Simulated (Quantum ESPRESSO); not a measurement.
# LiH: pressure against volume, fitted and tested on a withheld row

The database entry behind the starting cell differs from later determinations by our own check (the deuteride, about 0.2 % short), so it need not match the best structure at ambient conditions.

System: LiH, 1 Li and 1 H in the cell, space group Fm-3m. From the study “LiH (Fm-3m): how pressure shifts the optical phonon”.

Method: DFT LDA, scalar-relativistic, plane waves, PseudoDojo norm-conserving pseudopotentials (Quantum ESPRESSO 7.5). Settings shared by all rows: cutoff 81 Ry, 12×12×12 k-mesh, fixed occupations, SCF threshold 1.00e-12 Ry.

Each row is one run; the cell is scaled evenly and the fractional positions agree within 0.0002.

The table, with one value held back (times on 4 MPI ranks of Arm Neoverse V2, shared host):

| volume (Å³/atom) | pressure (GPa) | time |
| --- | --- | --- |
| 7.0199 | 2.785 | 1.7 s |
| 7.2439 | 1.299 | 1.6 s |
| 7.468 | ? | 1.7 s |
| 7.692 | -1.145 | 1.5 s |
| 7.9161 | -2.148 | 1.5 s |

Q: What pressure should the row at volume = 7.468 Å³/atom hold? Fit a suitable law to the other rows.

**Law.** The bulk modulus is B = −dP/d ln V, and it changes with volume, so the pressure is fitted as a parabola in u = ln(V/7.468). In symbols, P = c0 + c1 u + c2 u², with pressure in GPa.

**Fit.** Least squares on 4 rows gives c0 = -0.0038097, c1 = -40.7781 and c2 = 68.899.

| volume (Å³/atom) | u | computed | fit | computed − fit |
| --- | --- | --- | --- | --- |
| 7.0199 | -0.061878 | 2.785 | 2.7833 | 0.0017 |
| 7.2439 | -0.030467 | 1.299 | 1.3026 | -0.0036 |
| 7.692 | 0.029554 | -1.145 | -1.1488 | 0.0038 |
| 7.9161 | 0.058271 | -2.148 | -2.1461 | -0.0019 |

At V = 7.468, where u = 0, the slope gives B = −dP/d ln V = 40.8 GPa. The fit crosses zero pressure at u = -9.3e-5, V = 7.467 Å³/atom.

**Prediction.** At volume = 7.468 Å³/atom, u = 0, so the law predicts -0.0038 GPa. The computed value is -0.003 GPa, 0.0008 above the prediction. The row lies between fitted rows, so this is an interpolation.

[Hosts, paths, dates, database ids (printed as entryN), source tags and the programs' standing remarks are cut or masked in the printed files.]
